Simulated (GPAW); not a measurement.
Two runs on BeTe (P6_3mc).

```xyz
4
Lattice="3.9966 0.0000 0.0000 -1.9983 3.4612 0.0000 0.0000 0.0000 6.5868" Properties=species:S:1:pos:R:3 pbc="T T T"
Be    1.9983    1.1537    3.2962
Be    0.0000    2.3075    0.0029
Te    1.9983    1.1537    5.7606
Te    0.0000    2.3075    2.4672
```

The cell and positions are those that the Materials Project relaxed with its own functionals (PBE, PBE+U or r2SCAN), kept fixed. This is not the form that BeTe usually takes at ambient conditions. Spin-orbit coupling is left out unless a run names it.

The first (GPAW, G0W0 on LDA, PAW, 3×3×2 mesh, 194 bands, screening to 96 eV, Godby-Needs plasmon pole) moved the gap on the mesh from 2.31 eV to 2.92 eV.

**Question.** What gap does the second give (GPAW, G0W0 on LDA, PAW, 3×3×2 mesh, 194 bands, screening to 96 eV, full frequency, Hilbert transform)?

2.96 eV, that is +0.05 eV from the first. These two treatments agree here; that need not hold for other pole counts or grids.

These stock PAW sets were not made for GW; the filled d or f shell of Te lies in the frozen core, which bears on start and correction.

In the G0W0 run levels were corrected at 2 k points alone, so a gap called «on the mesh» is the least over those, and an edge elsewhere would be missed.

Measured cost of this study's runs, whether or not they are used above (GPAW, LDA, BeTe, 4 atoms, cutoff 600 eV), all on 4 MPI ranks of Intel Xeon Platinum 8488C (Sapphire Rapids), shared host:

| run | k-mesh | bands | screening cutoff | frequencies | wall time |
| --- | --- | --- | --- | --- | --- |
| SCF | 6×6×4 | – | – | – | 7 s |
| states at fixed density | 3×3×2 | 428 | – | – | 35 s |
| G0W0 | 3×3×2 | 194 | 96 eV | plasmon pole | 26 s |
| G0W0 | 3×3×2 | 194 | 96 eV | full frequency | 67 s |

Each time is that of one step. Some steps read the files of earlier runs, which need not all be listed here.

[Paths, hosts, dates, memory and timing lines, banners, echoed tables and standing remarks are left out of the program output.]

[Logs are printed without paths, hosts, clocks, repeated set-up lines and the standing remarks that a program may print on its own settings, such as how far it seeks lower states.]

[Runs of the session that timed out or met a known fault of the program may be left out.]

[Hosts, paths, dates, database ids (printed as entryN), source tags and the programs' standing remarks are cut or masked in the printed files.]
